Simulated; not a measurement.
**What do other settings change for I-43d (COD entry) Si3N4, size series (28 atoms)?**

The cell holds 28 atoms: 12 Si and 16 N. Its edges and angles: a = 6.475 Å, b = 6.475 Å, c = 6.475 Å, α = 90.0°, β = 90.0°, γ = 90.0°. It derives from Si3N4 (I-43d, COD entry), repeated 1×1×1. I-43d (COD entry) Si3N4 (cell 6.475, 6.475, 6.475, 90, 90, 90), 1 x 1 x 1 conventional cells; every coordinate displaced by a Gaussian of 0.03 Å.

Geometry: as built.

Reference run: Kohn-Sham DFT, PBE, PAW (set soft_2), plane waves, cutoff 420 eV, k-mesh 2×2×2, fixed occupations.

- r.m.s. force component: 0.96 eV/Å
- pressure: 2.743 GPa
- gap (highest filled to lowest empty level): 3.745 eV
- SCF cycles: 6
- time: 6.9 s on 4 threads of Arm Neoverse V2, shared host

Q: Estimate how much each variant changes the results, and its time and memory.
- support functions low
- support functions medium
- support functions high
- support functions medium, radius 3.28 Å
- support functions medium, radius 3.52 Å
- support functions medium, radius 3.73 Å
- support functions medium, radius 4.06 Å
- support functions medium, radius 4.57 Å
- scf.convergence.dr2_threshold = 1e-08

Differences are against the plane-wave reference (Kohn-Sham DFT, PBE, PAW (set soft_2), plane waves), whose r.m.s. force component is 0.960 eV/Å. Energies are set beside the reference only for runs with its functional, potentials and electron count. Times are for 4 threads of Arm Neoverse V2, shared host. The reference's time includes the DOS, the stress and grids, which some other runs skip.

```
                                    run  Δ force, r.m.s. (meV/Å)  share of r.m.s. force (%)  Δ energy (meV/atom)  Δ pressure (GPa)  Δ gap (eV)  cycles     time  host memory (GiB)
                              reference                        -                          -                    -                 -           -       6    6.9 s               0.89
                  support functions low                    0.522                     0.0544                -2.93                 -     -3.0e-4       9     44 s                1.0
               support functions medium                    0.522                     0.0544                -2.93                 -     -3.0e-4       9     44 s                1.0
                 support functions high                    0.282                     0.0293                -2.96                 -     -1.0e-4      15  2.8 min                2.4
support functions medium, radius 3.28 Å                    0.583                     0.0607                -2.92                 -     -3.0e-4       9     39 s               0.95
support functions medium, radius 3.52 Å                    0.353                     0.0368                -2.93                 -     -2.0e-4       9     43 s                1.1
support functions medium, radius 3.73 Å                    0.264                     0.0275                -2.92                 -     -2.0e-4       9     49 s                1.2
support functions medium, radius 4.06 Å                    0.236                     0.0245                -2.92                 -     -2.0e-4       9     61 s                1.4
support functions medium, radius 4.57 Å                    0.233                     0.0243                -2.92                 -     -3.0e-4       9     90 s                1.8
  scf.convergence.dr2_threshold = 1e-08                    0.021                     0.0022                    0           -2.0e-4           0       7    5.5 s               0.89
```

Among numerical settings the force difference runs from 0.021 meV/Å (scf.convergence.dr2_threshold = 1e-08) to 0.58 meV/Å (support functions medium, radius 3.28 Å). At 28 atoms the fastest of the runs at a preset level, support functions medium, takes roughly 6.4 times the time of plane waves (whose run also made extra analyses, so the like-for-like ratio is larger), in 9 SCF cycles against 6. Differences between support functions and plane waves include what basis error the plane-wave run still has. As the radius goes from 3.28 to 4.57 Å, the force difference goes from 0.58 to 0.23 meV/Å, and the time from 39 s to 90 s. 

[Logs are printed without paths, hosts, clocks, repeated set-up lines and the standing remarks that a program may print on its own settings, such as how far it seeks lower states.]

[Hosts, paths, dates, database ids (printed as entryN), source tags and the programs' standing remarks are cut or masked in the printed files.]
